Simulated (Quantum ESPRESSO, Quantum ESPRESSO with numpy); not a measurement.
# MgO: deformation potentials from strained cells, part 2 of 2

Aim: how do the band edges of MgO move and split under small strains? The cell was relaxed beforehand at this level; its volume lies 0.7 % over that of the starting entry.

Quantum ESPRESSO 7.5; DFT PBEsol, scalar-relativistic, plane waves, PseudoDojo norm-conserving pseudopotentials.

So far. Step 3 (Effective masses): The refined gap is 3.305 eV, within a few meV of the value on the ground-state mesh. Step 6 (Ground state of the strained cell: uniform, -1 %): The run ends at a pressure of 4.19 GPa.

## Step 9: Strained cell: along x, +1 %

bands.in reads:

```
&CONTROL
  verbosity = 'high'
  calculation   = 'bands'
  prefix        = 'x'
  outdir        = './tmp'
  pseudo_dir    = './pseudo'
/
&SYSTEM
  nbnd = 23
  ibrav       = 0
  nat         = 4
  ntyp        = 2
  ecutwfc     = 84.0
  occupations = 'fixed'
/
&ELECTRONS
  diago_full_acc = .true.
  diago_thr_init = 1.0d-9
  conv_thr         = 1.0d-10
  mixing_beta      = 0.7
  electron_maxstep = 100
/
ATOMIC_SPECIES
 Mg     24.3050  Mg.upf
 O      15.9990  O.upf
CELL_PARAMETERS angstrom
     3.527360489    0.000000000    0.000000000
    -1.763680245    3.024538408    0.000000000
     0.000000000    0.000000000    4.194192828
ATOMIC_POSITIONS crystal
 Mg     0.667395001   0.334790002   0.750000000
 Mg     0.332604999   0.665209998   0.250000000
 O      0.667509114   0.335018227   0.250000000
 O      0.332490886   0.664981773   0.750000000
K_POINTS crystal
 2
   0.000000000  0.000000000  0.000000000 1
   0.000000000  0.000000000  0.000000000 1
```

Run with:

```sh
$ OMP_NUM_THREADS=1 mpirun -n 4 pw.x -nk 4 -in bands.in > bands.out
```

The log of the run:

```text
[banner, memory and clock lines left out]
Program PWSCF v.7.5

     Atomic positions and unit cell read from directory:
     ./tmp/x.save/

     Message from routine setup:
     using ibrav=0 with symmetry is DISCOURAGED, use correct ibrav instead

     Message from routine divide_et_impera:
     suboptimal parallelization: some nodes have no k-points

     G-vector sticks info

     bravais-lattice index     =            0
     lattice parameter (alat)  =       6.6657  a.u.
     unit-cell volume          =     301.9631 (a.u.)^3
     number of atoms/cell      =            4
[...]
ethr =  1.00E-09,  avg # of iterations = 34.0

     End of band structure calculation

          k = 0.0000 0.0000 0.0000 (  3915 PWs)   bands (ev):

   -66.1274 -66.1154 -33.1344 -33.1212 -33.1185 -33.0953 -33.0919 -33.0621
   -10.8935  -9.5034   2.2446   4.1019   4.1529   5.0501   5.0687   5.8287
     9.0900  15.1143  17.8241  18.0423  18.2572  21.1844  21.2644

          k = 0.0000 0.0000 0.0000 (  3915 PWs)   bands (ev):

   -66.1274 -66.1154 -33.1344 -33.1212 -33.1185 -33.0953 -33.0919 -33.0621
   -10.8935  -9.5034   2.2446   4.1019   4.1529   5.0501   5.0687   5.8287
     9.0900  15.1143  17.8241  18.0423  18.2572  21.1844  21.2644

     XML data file, pseudopotentials, collected wavefunctions
```

Wall time 1.4 s (4 MPI ranks of Arm Neoverse V1, shared host); peak memory 0.25 GiB.

From the highest filled level of the list; bands 1 to 16 are filled. Levels at the listed points:

```csv
k1,k2,k3,band 14 (eV),band 15 (eV),band 16 (eV),band 17 (eV),band 18 (eV),band 19 (eV)
0,0,0,-0.7786,-0.76,0,3.261,9.286,12
0,0,0,-0.7786,-0.76,0,3.261,9.286,12
```

## Step 10: Ground state of the strained cell: along x, -1 %

The opposite sign, so that central differences cancel the even orders.

The cell differs from the one that the last finished run ended in (a 3.527 → 3.458 Å, b 3.501 → 3.484 Å, γ 120.2 → 119.8°).

relax.in reads:

```
&CONTROL
  calculation   = 'relax'
  prefix        = 'x'
  outdir        = './tmp'
  pseudo_dir    = './pseudo'
  tprnfor       = .true.
  tstress       = .true.
  forc_conv_thr = 1.5d-04
  etot_conv_thr = 1.0d-06
  nstep         = 40
/
&SYSTEM
  ibrav       = 0
  nat         = 4
  ntyp        = 2
  ecutwfc     = 84.0
  occupations = 'fixed'
  nbnd        = 18
/
&ELECTRONS
  conv_thr         = 1.0d-10
  mixing_beta      = 0.7
  electron_maxstep = 100
/
&IONS
/
ATOMIC_SPECIES
 Mg     24.3050  Mg.upf
 O      15.9990  O.upf
CELL_PARAMETERS angstrom
     3.457511767    0.000000000    0.000000000
    -1.728755883    3.024538408    0.000000000
     0.000000000    0.000000000    4.194192828
ATOMIC_POSITIONS crystal
 Mg     0.666666667   0.333333333   0.750000000
 Mg     0.333333333   0.666666667   0.250000000
 O      0.666666667   0.333333333   0.250000000
 O      0.333333333   0.666666667   0.750000000
K_POINTS automatic
 6 6 4 0 0 0
```

Run with:

```sh
$ OMP_NUM_THREADS=1 mpirun -n 4 pw.x -nk 4 -in relax.in > relax.out
```

The log of the run:

```text
[banner, memory and clock lines left out]
Program PWSCF v.7.5

     Message from routine setup:
     using ibrav=0 with symmetry is DISCOURAGED, use correct ibrav instead

     G-vector sticks info

     bravais-lattice index     =            0
     lattice parameter (alat)  =       6.5338  a.u.
     unit-cell volume          =     295.9837 (a.u.)^3
     number of atoms/cell      =            4
     number of atomic types    =            2
     number of electrons       =        32.00
[...]
bfgs converged in   5 scf cycles and   4 bfgs steps
     (criteria: energy <  1.0E-06 Ry, force <  1.5E-04 Ry/Bohr)

     End of BFGS Geometry Optimization

     Final energy             =    -303.6291137852 Ry

     File ./tmp/x.bfgs deleted, as requested
Begin final coordinates

ATOMIC_POSITIONS (crystal)
[...]
O                0.6658155902        0.3316311793        0.2500000000
O                0.3341844098        0.6683688207        0.7500000000
End final coordinates

     XML data file, charge density, pseudopotentials, collected wavefunctions
[key lines of the parts left out:]
!    total energy              =    -303.62911379 Ry
convergence has been achieved in   3 iterations
```

It took 34 s on 4 MPI ranks; peak memory 0.25 GiB; 2.3 min of CPU time.

Relaxation path:

```
step  energy less that of the first step (eV)  largest force (eV/Å)
   1                                   0.0000                0.0906
   2                                  -0.0005                0.0582
   3                                  -0.0008                0.0220
   4                                  -0.0008                0.0010
   5                                  -0.0008                0.0008
```

The relaxation ends 0.2 meV an atom lower, with a largest force of 8.0e-4 eV/Å.

## Step 11: Strained cell: along x, -1 %

Changes to bands.in since step 9:

```diff
@@ -26,10 +26,10 @@
 CELL_PARAMETERS angstrom
-     3.527360489    0.000000000    0.000000000
-    -1.763680245    3.024538408    0.000000000
+     3.457511767    0.000000000    0.000000000
+    -1.728755883    3.024538408    0.000000000
      0.000000000    0.000000000    4.194192828
 ATOMIC_POSITIONS crystal
- Mg     0.667395001   0.334790002   0.750000000
- Mg     0.332604999   0.665209998   0.250000000
- O      0.667509114   0.335018227   0.250000000
- O      0.332490886   0.664981773   0.750000000
+ Mg     0.665922807   0.331845612   0.750000000
+ Mg     0.334077193   0.668154388   0.250000000
+ O      0.665815590   0.331631179   0.250000000
+ O      0.334184410   0.668368821   0.750000000
 K_POINTS crystal
```

Run with:

```sh
$ OMP_NUM_THREADS=1 mpirun -n 4 pw.x -nk 4 -in bands.in > bands.out
```

The log of the run:

```text
[banner, memory and clock lines left out]
Program PWSCF v.7.5

     Atomic positions and unit cell read from directory:
     ./tmp/x.save/

     Message from routine setup:
     using ibrav=0 with symmetry is DISCOURAGED, use correct ibrav instead

     Message from routine divide_et_impera:
     suboptimal parallelization: some nodes have no k-points

     G-vector sticks info

     bravais-lattice index     =            0
     lattice parameter (alat)  =       6.5338  a.u.
     unit-cell volume          =     295.9837 (a.u.)^3
     number of atoms/cell      =            4
[...]
ethr =  1.00E-09,  avg # of iterations = 36.0

     End of band structure calculation

          k = 0.0000 0.0000 0.0000 (  3839 PWs)   bands (ev):

   -65.8471 -65.8343 -32.8643 -32.8434 -32.8405 -32.8163 -32.8128 -32.7869
   -10.7632  -9.3375   2.3685   4.2928   4.3469   5.2276   5.2482   6.0577
     9.4077  15.4561  18.1088  18.4573  18.6750  21.6202  21.6337

          k = 0.0000 0.0000 0.0000 (  3839 PWs)   bands (ev):

   -65.8471 -65.8343 -32.8643 -32.8434 -32.8405 -32.8163 -32.8128 -32.7869
   -10.7632  -9.3375   2.3685   4.2928   4.3469   5.2276   5.2482   6.0577
     9.4077  15.4561  18.1088  18.4573  18.6750  21.6202  21.6337

     XML data file, pseudopotentials, collected wavefunctions
```

It took 1.4 s on 4 MPI ranks; peak memory 0.25 GiB.

From the highest filled level of the list; bands 1 to 16 are filled. Levels at the listed points:

| k1 | k2 | k3 | band 14 (eV) | band 15 (eV) | band 16 (eV) | band 17 (eV) | band 18 (eV) | band 19 (eV) |
| --- | --- | --- | --- | --- | --- | --- | --- | --- |
| 0 | 0 | 0 | -0.83 | -0.8095 | 0 | 3.35 | 9.399 | 12.05 |
| 0 | 0 | 0 | -0.83 | -0.8095 | 0 | 3.35 | 9.399 | 12.05 |

## Step 12: Ground state of the strained cell: along z, +1 %

A stretch along z gives the potentials and stresses for that axis.

The cell differs from the one that the last finished run ended in (a 3.458 → 3.492 Å, b 3.484 → 3.492 Å, c 4.194 → 4.236 Å, γ 119.8 → 120.0°).

scf.in reads:

```
&CONTROL
  calculation = 'scf'
  prefix      = 'x'
  outdir      = './tmp'
  pseudo_dir  = './pseudo'
  tprnfor     = .true.
  tstress     = .true.
/
&SYSTEM
  ibrav       = 0
  nat         = 4
  ntyp        = 2
  ecutwfc     = 84.0
  occupations = 'fixed'
  nbnd        = 18
/
&ELECTRONS
  conv_thr         = 1.0d-10
  mixing_beta      = 0.7
  electron_maxstep = 100
/
ATOMIC_SPECIES
 Mg     24.3050  Mg.upf
 O      15.9990  O.upf
CELL_PARAMETERS angstrom
     3.492436128    0.000000000    0.000000000
    -1.746218064    3.024538408    0.000000000
     0.000000000    0.000000000    4.236134756
ATOMIC_POSITIONS crystal
 Mg     0.666666667   0.333333333   0.750000000
 Mg     0.333333333   0.666666667   0.250000000
 O      0.666666667   0.333333333   0.250000000
 O      0.333333333   0.666666667   0.750000000
K_POINTS automatic
 6 6 4 0 0 0
```

Run with:

```sh
$ OMP_NUM_THREADS=1 mpirun -n 4 pw.x -nk 4 -in scf.in > scf.out
```

The log of the run:

```text
[banner, memory and clock lines left out]
Program PWSCF v.7.5

     Message from routine setup:
     using ibrav=0 with symmetry is DISCOURAGED, use correct ibrav instead

     G-vector sticks info

     bravais-lattice index     =            0
     lattice parameter (alat)  =       6.5997  a.u.
     unit-cell volume          =     301.9631 (a.u.)^3
     number of atoms/cell      =            4
     number of atomic types    =            2
     number of electrons       =        32.00
[...]
atom    4 type  2   force =     0.00000000   -0.00000000    0.00000000

     Total force =     0.000000     Total SCF correction =     0.000000

     Computing stress (Cartesian axis) and pressure

          total   stress  (Ry/bohr**3)                   (kbar)     P=      -12.95
  -0.00004980  -0.00000000   0.00000000           -7.33       -0.00        0.00
   0.00000000  -0.00004980   0.00000000            0.00       -7.33        0.00
   0.00000000   0.00000000  -0.00016443            0.00        0.00      -24.19

     XML data file, charge density, pseudopotentials, collected wavefunctions
[key lines of the parts left out:]
!    total energy              =    -303.62907764 Ry
convergence has been achieved in  11 iterations
```

The job ended after 7.6 s (4 MPI ranks; peak memory 0.25 GiB).

The run ends at a pressure of -1.29 GPa.

## Step 13: Strained cell: along z, +1 %

bands.in reads:

```
&CONTROL
  verbosity = 'high'
  calculation = 'bands'
  prefix      = 'x'
  outdir      = './tmp'
  pseudo_dir  = './pseudo'
/
&SYSTEM
  nbnd = 23
  ibrav       = 0
  nat         = 4
  ntyp        = 2
  ecutwfc     = 84.0
  occupations = 'fixed'
/
&ELECTRONS
  diago_full_acc = .true.
  diago_thr_init = 1.0d-9
  conv_thr         = 1.0d-10
  mixing_beta      = 0.7
  electron_maxstep = 100
/
ATOMIC_SPECIES
 Mg     24.3050  Mg.upf
 O      15.9990  O.upf
CELL_PARAMETERS angstrom
     3.492436128    0.000000000    0.000000000
    -1.746218064    3.024538408    0.000000000
     0.000000000    0.000000000    4.236134756
ATOMIC_POSITIONS crystal
 Mg     0.666666667   0.333333333   0.750000000
 Mg     0.333333333   0.666666667   0.250000000
 O      0.666666667   0.333333333   0.250000000
 O      0.333333333   0.666666667   0.750000000
K_POINTS crystal
 2
   0.000000000  0.000000000  0.000000000 1
   0.000000000  0.000000000  0.000000000 1
```

Run with:

```sh
$ OMP_NUM_THREADS=1 mpirun -n 4 pw.x -nk 4 -in bands.in > bands.out
```

The log of the run:

```text
[banner, memory and clock lines left out]
Program PWSCF v.7.5

     Atomic positions and unit cell read from directory:
     ./tmp/x.save/

     Message from routine setup:
     using ibrav=0 with symmetry is DISCOURAGED, use correct ibrav instead

     Message from routine divide_et_impera:
     suboptimal parallelization: some nodes have no k-points

     G-vector sticks info

     bravais-lattice index     =            0
     lattice parameter (alat)  =       6.5997  a.u.
     unit-cell volume          =     301.9631 (a.u.)^3
     number of atoms/cell      =            4
[...]
ethr =  1.00E-09,  avg # of iterations = 33.0

     End of band structure calculation

          k = 0.0000 0.0000 0.0000 (  3947 PWs)   bands (ev):

   -66.1272 -66.1157 -33.1393 -33.1163 -33.1163 -33.0914 -33.0914 -33.0680
   -10.8855  -9.5199   2.2200   4.1550   4.1550   5.0469   5.0469   5.8545
     9.0965  15.0707  17.6965  18.2518  18.2518  21.2672  21.2672

          k = 0.0000 0.0000 0.0000 (  3947 PWs)   bands (ev):

   -66.1272 -66.1157 -33.1393 -33.1163 -33.1163 -33.0914 -33.0914 -33.0680
   -10.8855  -9.5199   2.2200   4.1550   4.1550   5.0469   5.0469   5.8545
     9.0965  15.0707  17.6965  18.2518  18.2518  21.2672  21.2672

     XML data file, pseudopotentials, collected wavefunctions
```

The job ended after 1.4 s (4 MPI ranks; peak memory 0.25 GiB; 5.1 s of CPU time).

From the highest filled level of the list; bands 1 to 16 are filled. Levels at the listed points:

```
k1  k2  k3  band 14 (eV)  band 15 (eV)  band 16 (eV)  band 17 (eV)  band 18 (eV)  band 19 (eV)
 0   0   0       -0.8076       -0.8076             0         3.242         9.216         11.84
 0   0   0       -0.8076       -0.8076             0         3.242         9.216         11.84
```

## Step 14: Ground state of the strained cell: along z, -1 %

The same strain reversed: the difference of the two runs gives the linear term.

The cell differs from the one that the last finished run ended in (c 4.236 → 4.152 Å).

Changes to scf.in since step 12:

```diff
@@ -27,3 +27,3 @@
     -1.746218064    3.024538408    0.000000000
-     0.000000000    0.000000000    4.236134756
+     0.000000000    0.000000000    4.152250900
 ATOMIC_POSITIONS crystal
```

Run with:

```sh
$ OMP_NUM_THREADS=1 mpirun -n 4 pw.x -nk 4 -in scf.in > scf.out
```

The log of the run:

```text
[banner, memory and clock lines left out]
Program PWSCF v.7.5

     Message from routine setup:
     using ibrav=0 with symmetry is DISCOURAGED, use correct ibrav instead

     G-vector sticks info

     bravais-lattice index     =            0
     lattice parameter (alat)  =       6.5997  a.u.
     unit-cell volume          =     295.9837 (a.u.)^3
     number of atoms/cell      =            4
     number of atomic types    =            2
     number of electrons       =        32.00
[...]
atom    4 type  2   force =    -0.00000000    0.00000000    0.00000000

     Total force =     0.000000     Total SCF correction =     0.000000

     Computing stress (Cartesian axis) and pressure

          total   stress  (Ry/bohr**3)                   (kbar)     P=       14.39
   0.00005280  -0.00000000  -0.00000000            7.77       -0.00       -0.00
   0.00000000   0.00005280  -0.00000000            0.00        7.77       -0.00
  -0.00000000  -0.00000000   0.00018783           -0.00       -0.00       27.63

     XML data file, charge density, pseudopotentials, collected wavefunctions
[key lines of the parts left out:]
!    total energy              =    -303.62902728 Ry
convergence has been achieved in  11 iterations
```

It took 7.6 s on 4 MPI ranks; peak memory 0.25 GiB.

The run ends at a pressure of 1.44 GPa.

## Step 15: Strained cell: along z, -1 %

Changes to bands.in since step 13:

```diff
@@ -28,3 +28,3 @@
     -1.746218064    3.024538408    0.000000000
-     0.000000000    0.000000000    4.236134756
+     0.000000000    0.000000000    4.152250900
 ATOMIC_POSITIONS crystal
```

Run with:

```sh
$ OMP_NUM_THREADS=1 mpirun -n 4 pw.x -nk 4 -in bands.in > bands.out
```

The log of the run:

```text
[banner, memory and clock lines left out]
Program PWSCF v.7.5

     Atomic positions and unit cell read from directory:
     ./tmp/x.save/

     Message from routine setup:
     using ibrav=0 with symmetry is DISCOURAGED, use correct ibrav instead

     Message from routine divide_et_impera:
     suboptimal parallelization: some nodes have no k-points

     G-vector sticks info

     bravais-lattice index     =            0
     lattice parameter (alat)  =       6.5997  a.u.
     unit-cell volume          =     295.9837 (a.u.)^3
     number of atoms/cell      =            4
[...]
ethr =  1.00E-09,  avg # of iterations = 35.0

     End of band structure calculation

          k = 0.0000 0.0000 0.0000 (  3875 PWs)   bands (ev):

   -65.8460 -65.8327 -32.8585 -32.8444 -32.8444 -32.8156 -32.8156 -32.7800
   -10.7724  -9.3215   2.3948   4.2901   4.2901   5.2489   5.2489   6.0316
     9.3997  15.5060  18.2385  18.4585  18.4585  21.6369  21.6369

          k = 0.0000 0.0000 0.0000 (  3875 PWs)   bands (ev):

   -65.8460 -65.8327 -32.8585 -32.8444 -32.8444 -32.8156 -32.8156 -32.7800
   -10.7724  -9.3215   2.3948   4.2901   4.2901   5.2489   5.2489   6.0316
     9.3997  15.5060  18.2385  18.4585  18.4585  21.6369  21.6369

     XML data file, pseudopotentials, collected wavefunctions
```

Run time: 1.4 s. Hardware: 4 MPI ranks; peak memory 0.25 GiB; 5.1 s of CPU time.

From the highest filled level of the list; bands 1 to 16 are filled. Levels at the listed points:

| k1 | k2 | k3 | band 14 (eV) | band 15 (eV) | band 16 (eV) | band 17 (eV) | band 18 (eV) | band 19 (eV) |
| --- | --- | --- | --- | --- | --- | --- | --- | --- |
| 0 | 0 | 0 | -0.7827 | -0.7827 | 0 | 3.368 | 9.474 | 12.21 |
| 0 | 0 | 0 | -0.7827 | -0.7827 | 0 | 3.368 | 9.474 | 12.21 |

## Step 16: Deformation potentials

Levels of different cells share no zero. Differences between bands need none; single edges are taken against the potential at the nuclei and a deep semicore band.

This step: DFT PBEsol, scalar-relativistic, plane waves, PseudoDojo norm-conserving pseudopotentials (Quantum ESPRESSO with numpy post-processing).

This step gave:

- modulus for uniform scaling (Voigt): 130.9 GPa
- conduction volume potential: -1.589 eV, from the deepest semicore band
- valence volume potential: 3.47 eV, from the deepest semicore band
- longitudinal constants: 182.2, 182.2, 259.1 GPa, along x, y and z of the run's Cartesian frame, ions relaxed
- effective acoustic potentials: 1.51, 4.13 eV, electrons and holes, as the scattering model takes them: the volume part, with a shear part where a uniaxial potential or b and d were obtained; below cubic symmetry the r.m.s. over the strain directions that were run, each counted once
- bulk modulus: 130.6 GPa
- volume deformation potential of the gap: -5.059 eV, dE_gap/dlnV
- pressure coefficient of the gap: 38.3 meV/GPa

Central differences at +-0.01; hydro per unit volume strain; mean over a degenerate set; potential at the nuclei: smooth potential under a Gaussian of 0.2 Å, mean over atoms; neither reference gives absolute potentials. Deformation, by row:

```csv
strain,band,point,kx (Å⁻¹),ky (Å⁻¹),kz (Å⁻¹),"dE/d(strain), from the electrostatic potential at the nuclei (eV)",the same from the deepest semicore band (eV),lowest branch less the mean (eV),highest branch less the mean (eV)
hydro,conduction,Γ,0,0,0,-3.013,-1.589,-,-
hydro,valence,Γ,0,0,0,2.046,3.47,-,-
xx,conduction,Γ,0,0,0,-3.309,-1.847,-,-
xx,valence,Γ,0,0,0,1.127,2.589,-,-
zz,conduction,Γ,0,0,0,-2.417,-1.067,-,-
zz,valence,Γ,0,0,0,3.885,5.235,-,-
```

One per cent more volume, by uniform scaling, moves the gap of 3.31 eV by -51 meV.

## Step 17: What came out

```yaml
modulus_for_uniform_scaling_voigt: 130.9 GPa
conduction_volume_potential: -1.589 eV, from the deepest semicore band
valence_volume_potential: 3.47 eV, from the deepest semicore band
longitudinal_constants: 182.2, 182.2, 259.1 GPa, along x, y and z of the run's Cartesian frame, ions relaxed
effective_acoustic_potentials: 1.51, 4.13 eV, electrons and holes, as the scattering model takes them: the volume part, with a shear part where a uniaxial potential or b and d were obtained; below cubic symmetry the r.m.s. over the strain directions that were run, each counted once
bulk_modulus: 130.6 GPa
volume_deformation_potential_of_the_gap: -5.059 eV, dE_gap/dlnV
pressure_coefficient_of_the_gap: 38.3 meV/GPa
```

In words: The gap changes by -5.06 eV per unit of uniform volume strain, and by 38 meV per GPa of hydrostatic pressure. Uniform shrinking of the cell opens the gap. Differences between bands need no reference. Shifts of a single edge depend on the reference, and neither one used here is absolute.

[Launcher and loader lines and one remark on files are left out of these logs.]

[Logs are printed without paths, hosts, clocks, repeated set-up lines and the standing remarks that a program may print on its own settings, such as how far it seeks lower states.]

[Hosts, paths, dates, database ids (printed as entryN), source tags and the programs' standing remarks are cut or masked in the printed files.]
